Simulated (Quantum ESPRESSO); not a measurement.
**Magnetic state of HoAs from several starts**

Aim: find out which collinear order of HoAs costs least.

Program: Quantum ESPRESSO 7.5. Level of theory: PBE; plane waves with SSSP 1.3 efficiency PBE potentials, no spin-orbit coupling. Results are calculated unless marked as measured.

### 1. Set-up

Symmetry: Fm-3m, No. 225, cubic system. The conventional cell has a = 5.769 Å, b = 5.769 Å, c = 5.769 Å, α = 90.00°, β = 90.00°, γ = 90.00°. Nearest to Ho lie 6 As at 2.88 Å. Nearest to As lie 6 Ho at 2.88 Å. Farther neighbours are not listed.

The cell comes from the Crystallography Open Database.

### 2. Start 1: ferro +

The signs are those of the starting moments on the seeded atoms, the atoms that are given a moment.

The input, pw.in:

```
&CONTROL
  calculation = 'scf'
  prefix = 'pwscf'
  outdir = './tmp'
  pseudo_dir = './pseudo'
  disk_io = 'nowf'
/
&SYSTEM
  ibrav = 0
  celldm(1) = 8
  nat = 2
  ntyp = 2
  ecutwfc = 50
  ecutrho = 400
  nbnd = 22
  occupations = 'smearing'
  smearing = 'fd'
  degauss = 0.00734986
  nspin = 2
  starting_magnetization(1) = 0.1905
  starting_magnetization(2) = 0
/
&ELECTRONS
  conv_thr = 4d-09
  electron_maxstep = 150
  mixing_beta = 0.3
/
ATOMIC_SPECIES
Ho    164.9303 Ho.paw.z_21.atompaw.wentzcovitch.v1.2.upf
As     74.9216 As.pbe-n-rrkjus_psl.0.2.UPF
CELL_PARAMETERS alat
   0.0000000000000    0.6813643758104    0.6813643758104
   0.6813643758104    0.0000000000000    0.6813643758104
   0.6813643758104    0.6813643758104    0.0000000000000
ATOMIC_POSITIONS crystal
Ho      0.5000000000    0.5000000000    0.5000000000
As      0.0000000000    0.0000000000    0.0000000000
K_POINTS automatic
8 8 8 0 0 0
```

The run is started by

```sh
$ OMP_NUM_THREADS=1 mpirun -n 2 pw.x -nk 2 -in pw.in > pw.out
```

Output:

```text
Program PWSCF v.7.5 starts

     file Ho.paw.z_21.atompaw.wentzcovitch.v1.2.upf: wavefunction(s)  6S 0P 5D 0D 4F 0F renormalized
     Message from routine setup:
     using ibrav=0 with symmetry is DISCOURAGED, use correct ibrav instead

     K-points division:     npool     =       2
     Subspace diagonalization in iterative solution of the eigenvalue problem:

     G-vector sticks info
     --------------------
     sticks:   dense  smooth     PW     G-vecs:    dense   smooth      PW
     Sum        1639     823    253                43895    15473    2637

     Using Slab Decomposition

     bravais-lattice index     =            0
     lattice parameter (alat)  =       8.0000  a.u.
     unit-cell volume          =     323.9203 (a.u.)^3
     number of atoms/cell      =            2
     number of atomic types    =            2
     number of electrons       =        26.00
     number of Kohn-Sham states=           22
     kinetic-energy cutoff     =      50.0000  Ry
     charge density cutoff     =     400.0000  Ry
     scf convergence threshold =      4.0E-09
     mixing beta               =       0.3000
     number of iterations used =            8  plain     mixing
     Exchange-correlation= PBE
                           (   1   4   3   4   0   0   0)

     celldm(1)=   8.000000  celldm(2)=   0.000000  celldm(3)=   0.000000
     celldm(4)=   0.000000  celldm(5)=   0.000000  celldm(6)=   0.000000

     crystal axes: (cart. coord. in units of alat)
               a(1) = (   0.000000   0.681364   0.681364 )
               a(2) = (   0.681364   0.000000   0.681364 )
               a(3) = (   0.681364   0.681364   0.000000 )

     reciprocal axes: (cart. coord. in units 2 pi/alat)
               b(1) = ( -0.733822  0.733822  0.733822 )
               b(2) = (  0.733822 -0.733822  0.733822 )
               b(3) = (  0.733822  0.733822 -0.733822 )

     PseudoPot. # 1 for Ho read from file:
     Ho.paw.z_21.atompaw.wentzcovitch.v1.2.upf
     Pseudo is Projector augmented-wave + core cor, Zval = 21.0
     Generated using ATOMPAW code
     Shape of augmentation charge: BESSEL
     Using radial grid of 1114 points,  8 beta functions with:
                l(1) =   0
                l(2) =   0
                l(3) =   1
                l(4) =   1
                l(5) =   2
                l(6) =   2
                l(7) =   3
                l(8) =   3
     Q(r) pseudized with 0 coefficients

     PseudoPot. # 2 for As read from file:
     As.pbe-n-rrkjus_psl.0.2.UPF
     Pseudo is Ultrasoft + core correction, Zval =  5.0
     Generated using "atomic" code by A. Dal Corso  v.5.0.99 svn rev. 10869
     Using radial grid of 1209 points,  4 beta functions with:
                l(1) =   0
                l(2) =   0
                l(3) =   1
                l(4) =   1
     Q(r) pseudized with 0 coefficients

     atomic species   valence    mass     pseudopotential
     Ho               21.00   164.93030     Ho( 1.00)
     As                5.00    74.92160     As( 1.00)

     Starting magnetic structure
     atomic species   magnetization
     Ho              0.191
     As              0.000

     48 Sym. Ops., with inversion, found

   Cartesian axes

     site n.     atom                  positions (alat units)
         1        Ho     tau(   1) = (   0.6813644   0.6813644   0.6813644  )
         2        As     tau(   2) = (   0.0000000   0.0000000   0.0000000  )

     number of k points=    29  Fermi-Dirac smearing, width (Ry)=  0.0073
                       cart. coord. in units 2pi/alat
        k(    1) = (   0.0000000   0.0000000   0.0000000), wk =   0.0019531
        k(    2) = (   0.0917277   0.0917277  -0.0917277), wk =   0.0156250
        k(    3) = (   0.1834554   0.1834554  -0.1834554), wk =   0.0156250
        k(    4) = (   0.2751832   0.2751832  -0.2751832), wk =   0.0156250
        k(    5) = (  -0.3669109  -0.3669109   0.3669109), wk =   0.0078125
        [... 24 further k-points ...]

     Dense  grid:    43895 G-vectors     FFT dimensions: (  50,  50,  50)

     Smooth grid:    15473 G-vectors     FFT dimensions: (  36,  36,  36)

     Generating pointlists ...
     new r_m :   0.2811 (alat units)  2.2485 (a.u.) for type    1
     new r_m :   0.2811 (alat units)  2.2485 (a.u.) for type    2

     Initial potential from superposition of free atoms

     starting charge      25.9955, renormalised to      26.0000
     Starting wfcs are   36 randomized atomic wfcs
     Checking if some PAW data can be deallocated...

     Self-consistent Calculation

     iteration #  1     ecut=    50.00 Ry     beta= 0.30
     Davidson diagonalization with overlap
     ethr =  1.00E-02,  avg # of iterations =  6.2

     total energy              =    -847.22908620 Ry
     estimated scf accuracy    <       1.02672735 Ry

     total magnetization       =     2.78 Bohr mag/cell
     absolute magnetization    =     2.78 Bohr mag/cell

     iteration #  2     ecut=    50.00 Ry     beta= 0.30
     Davidson diagonalization with overlap
     ethr =  3.95E-03,  avg # of iterations =  3.1

     total energy              =    -846.72815065 Ry
     estimated scf accuracy    <      15.05588358 Ry

     total magnetization       =     5.94 Bohr mag/cell
     absolute magnetization    =     5.95 Bohr mag/cell

     iteration #  3     ecut=    50.00 Ry     beta= 0.30
     Davidson diagonalization with overlap
     ethr =  3.95E-03,  avg # of iterations =  2.0

     total energy              =    -847.96514507 Ry
     estimated scf accuracy    <       0.21645091 Ry

     total magnetization       =     4.03 Bohr mag/cell
     absolute magnetization    =     4.06 Bohr mag/cell

     [... further iterations left out ...]

     iteration # 21     ecut=    50.00 Ry     beta= 0.30
     Davidson diagonalization with overlap
     ethr =  4.21E-09,  avg # of iterations =  2.2

     total energy              =    -847.97940596 Ry
     estimated scf accuracy    <       0.00000030 Ry

     total magnetization       =     3.84 Bohr mag/cell
     absolute magnetization    =     3.84 Bohr mag/cell

     iteration # 22     ecut=    50.00 Ry     beta= 0.30
     Davidson diagonalization with overlap
     ethr =  1.15E-09,  avg # of iterations =  2.3

     total energy              =    -847.97940973 Ry
     estimated scf accuracy    <       0.00000005 Ry

     total magnetization       =     3.84 Bohr mag/cell
     absolute magnetization    =     3.84 Bohr mag/cell

     iteration # 23     ecut=    50.00 Ry     beta= 0.30
     Davidson diagonalization with overlap
     ethr =  1.88E-10,  avg # of iterations =  2.3

     total energy              =    -847.97940974 Ry
     estimated scf accuracy    <       0.00000002 Ry

     total magnetization       =     3.84 Bohr mag/cell
     absolute magnetization    =     3.84 Bohr mag/cell

     iteration # 24     ecut=    50.00 Ry     beta= 0.30
     Davidson diagonalization with overlap
     ethr =  6.31E-11,  avg # of iterations =  1.9

     Magnetic moment per site  (integrated on atomic sphere of radius R)
     atom   1 (R=0.281)  charge= 18.5625  magn=  3.7374
     atom   2 (R=0.281)  charge=  3.8516  magn=  0.0418

     End of self-consistent calculation

     [... lines left out ...]
     the Fermi energy is    10.9764 ev

!    total energy              =    -847.97940974 Ry
     estimated scf accuracy    <          7.3E-10 Ry
     smearing contrib. (-TS)   =      -0.03201536 Ry
     internal energy E=F+TS    =    -847.94739438 Ry

     The total energy is F=E-TS. E is the sum of the following terms:
     one-electron contribution =    -226.59810511 Ry
     hartree contribution      =     120.45231580 Ry
     xc contribution           =     -39.83930953 Ry
     ewald contribution        =    -216.97179552 Ry
     one-center paw contrib.   =    -484.99050002 Ry

     total magnetization       =     3.84 Bohr mag/cell
     absolute magnetization    =     3.84 Bohr mag/cell

     convergence has been achieved in  24 iterations

=------------------------------------------------------------------------------=
   JOB DONE.
=------------------------------------------------------------------------------=
```

The job ended after 2.7 min (2 MPI ranks of Arm Neoverse N1, shared host; peak memory 0.6 GiB; 5.4 min of CPU time).

Spin moment in the atom's sphere by atom:

```tsv
atom	spin moment in the atom's sphere (μB)
Ho1	3.74
As2	0.04
```

Numbers from this step:

```yaml
smearing_term_ts: 0.4356 eV
magnetization: 3.844 μB
absolute_magnetization: 3.844 μB
final_state: ferromagnetic
```

### 3. Run 2, typed as antiferro q=(0,1/2,1/2) +−

The cell is doubled to 4 atoms to hold this order. The wavevector q is in fractions of the reciprocal vectors of the crystal's primitive cell, as the cells of these inputs are built from it; moments change sign between cells as cos(2π q·R).

The input, pw.in:

```
&CONTROL
  calculation = 'scf'
  prefix = 'pwscf'
  outdir = './tmp'
  pseudo_dir = './pseudo'
  disk_io = 'nowf'
/
&SYSTEM
  ibrav = 0
  celldm(1) = 8
  nat = 4
  ntyp = 3
  ecutwfc = 50
  ecutrho = 400
  nbnd = 35
  occupations = 'smearing'
  smearing = 'fd'
  degauss = 0.00734986
  nspin = 2
  starting_magnetization(1) = 0.1905
  starting_magnetization(2) = -0.1905
  starting_magnetization(3) = 0
/
&ELECTRONS
  conv_thr = 8d-09
  electron_maxstep = 150
  mixing_beta = 0.3
/
ATOMIC_SPECIES
Ho1   164.9303 Ho.paw.z_21.atompaw.wentzcovitch.v1.2.upf
Ho2   164.9303 Ho.paw.z_21.atompaw.wentzcovitch.v1.2.upf
As     74.9216 As.pbe-n-rrkjus_psl.0.2.UPF
CELL_PARAMETERS alat
   0.0000000000000    0.6813643758104    0.6813643758104
   1.3627287516208    0.0000000000000    1.3627287516208
   1.3627287516208    0.6813643758104    0.6813643758104
ATOMIC_POSITIONS crystal
Ho1     0.5000000000    0.0000000000    0.5000000000
Ho2     0.5000000000    0.5000000000    0.5000000000
As      0.0000000000    0.0000000000    0.0000000000
As      0.0000000000    0.5000000000    0.0000000000
K_POINTS automatic
8 4 8 0 0 0
```

Output:

```text
     [... lines left out ...]
Program PWSCF v.7.5 starts
     [... lines left out ...]
     number of atoms/cell      =            4
     [... lines left out ...]
     number of electrons       =        52.00
     number of Kohn-Sham states=           35
     kinetic-energy cutoff     =      50.0000  Ry
     charge density cutoff     =     400.0000  Ry
     scf convergence threshold =      8.0E-09
     [... lines left out ...]
     16 Sym. Ops., with inversion, found
     [... lines left out ...]
     number of k points=    39  Fermi-Dirac smearing, width (Ry)=  0.0073
     [... lines left out ...]
     iteration # 65     ecut=    50.00 Ry     beta= 0.30
     [... lines left out ...]
[key lines of the parts left out:]
total energy              =   -1695.84640161 Ry
total magnetization       =    -3.94 Bohr mag/cell
```

Elapsed: 35 min, on 2 MPI ranks; peak memory 1.2 GiB.

Residual by cycle:

cycle, log10 residual and a bar from the least value:
```
        1        1.8 ###########################
        7        2.1 #############################
       12        2.2 ##############################
       18        1.9 ############################
       24        0.1 ################
       30       -0.7 ##########
       35       -1.0 #########
       41       -2.0 #
       47       -1.5 #####
       53       -1.4 ######
       58       -2.2 
       64       -1.5 #####
```

The run was cut off at its time limit.

After 64 cycles the residual stands at 0.030.

### 4. Start 3: antiferro q=(0,0,1/2) +−

The cell is doubled to 4 atoms to hold this order.

Changes to pw.in since step 3:

```diff
@@ -34,10 +34,10 @@
    0.0000000000000    0.6813643758104    0.6813643758104
-   1.3627287516208    0.0000000000000    1.3627287516208
-   1.3627287516208    0.6813643758104    0.6813643758104
+   0.6813643758104    0.0000000000000    0.6813643758104
+   1.3627287516208    1.3627287516208    0.0000000000000
 ATOMIC_POSITIONS crystal
-Ho1     0.5000000000    0.0000000000    0.5000000000
-Ho2     0.5000000000    0.5000000000    0.5000000000
+Ho1     0.5000000000    0.5000000000    0.2500000000
+Ho2     0.5000000000    0.5000000000    0.7500000000
 As      0.0000000000    0.0000000000    0.0000000000
-As      0.0000000000    0.5000000000    0.0000000000
+As      0.0000000000    0.0000000000    0.5000000000
 K_POINTS automatic
-8 4 8 0 0 0
+8 8 4 0 0 0
```

Output:

```text
     [... lines left out ...]
Program PWSCF v.7.5 starts
     [... lines left out ...]
     number of atoms/cell      =            4
     [... lines left out ...]
     number of electrons       =        52.00
     number of Kohn-Sham states=           35
     kinetic-energy cutoff     =      50.0000  Ry
     charge density cutoff     =     400.0000  Ry
     scf convergence threshold =      8.0E-09
     [... lines left out ...]
     12 Sym. Ops., with inversion, found ( 6 have fractional translation)
     [... lines left out ...]
     number of k points=    35  Fermi-Dirac smearing, width (Ry)=  0.0073
     [... lines left out ...]
     iteration #109     ecut=    50.00 Ry     beta= 0.30
     [... lines left out ...]
[key lines of the parts left out:]
total energy              =   -1695.86919198 Ry
total magnetization       =    -3.93 Bohr mag/cell
```

It took 41 min on 2 MPI ranks; peak memory 1.2 GiB.

Residual by cycle:

cycle, log10 residual and a bar from the least value:
```
        1        1.8 #############################
       11        1.0 #########################
       20        2.0 ##############################
       30        0.7 #######################
       40        0.7 #######################
       50       -2.3 #######
       59       -2.0 #########
       69       -2.3 #######
       79       -2.0 #########
       89       -2.4 #######
       98       -2.5 #######
      108       -3.7
```

The run was cut off at its time limit.

After 108 cycles the residual stands at 1.9e-4.

### 5. Run 4, typed as no spin polarisation

The input, pw.in:

```
&CONTROL
  calculation = 'scf'
  prefix = 'pwscf'
  outdir = './tmp'
  pseudo_dir = './pseudo'
  disk_io = 'nowf'
/
&SYSTEM
  ibrav = 0
  celldm(1) = 8
  nat = 2
  ntyp = 2
  ecutwfc = 50
  ecutrho = 400
  nbnd = 20
  occupations = 'smearing'
  smearing = 'fd'
  degauss = 0.00734986
/
&ELECTRONS
  conv_thr = 4d-09
  electron_maxstep = 150
  mixing_beta = 0.3
/
ATOMIC_SPECIES
Ho    164.9303 Ho.paw.z_21.atompaw.wentzcovitch.v1.2.upf
As     74.9216 As.pbe-n-rrkjus_psl.0.2.UPF
CELL_PARAMETERS alat
   0.0000000000000    0.6813643758104    0.6813643758104
   0.6813643758104    0.0000000000000    0.6813643758104
   0.6813643758104    0.6813643758104    0.0000000000000
ATOMIC_POSITIONS crystal
Ho      0.5000000000    0.5000000000    0.5000000000
As      0.0000000000    0.0000000000    0.0000000000
K_POINTS automatic
8 8 8 0 0 0
```

Output:

```text
     [... lines left out ...]
Program PWSCF v.7.5 starts
     [... lines left out ...]
     number of atoms/cell      =            2
     [... lines left out ...]
     number of electrons       =        26.00
     number of Kohn-Sham states=           20
     kinetic-energy cutoff     =      50.0000  Ry
     charge density cutoff     =     400.0000  Ry
     scf convergence threshold =      4.0E-09
     [... lines left out ...]
     48 Sym. Ops., with inversion, found
     [... lines left out ...]
     number of k points=    29  Fermi-Dirac smearing, width (Ry)=  0.0073
     [... lines left out ...]
     iteration # 25     ecut=    50.00 Ry     beta= 0.30
     [... lines left out ...]
     the Fermi energy is    10.7656 ev
!    total energy              =    -847.83104364 Ry
     estimated scf accuracy    <          3.3E-10 Ry
     smearing contrib. (-TS)   =      -0.04881336 Ry
     [... lines left out ...]
     convergence has been achieved in  25 iterations
```

Run time: 96 s. Hardware: 2 MPI ranks; peak memory 0.55 GiB.

This step gave:

```yaml
smearing_term_ts: 0.6641 eV
final_state: non-magnetic (no spin polarisation)
```

[end of part 1 of 2]

[Logs and program files are shortened in this print: banners, set-up blocks, solver, clock and traceback lines can be left out without a mark of their own.]

[Logs are printed without paths, hosts, clocks, repeated set-up lines and the standing remarks that a program may print on its own settings, such as how far it seeks lower states.]

[Hosts, paths, dates, database ids (printed as entryN), source tags and the programs' standing remarks are cut or masked in the printed files.]

[Where a cell is said to come from a database of computed structures, the database is the Materials Project.]
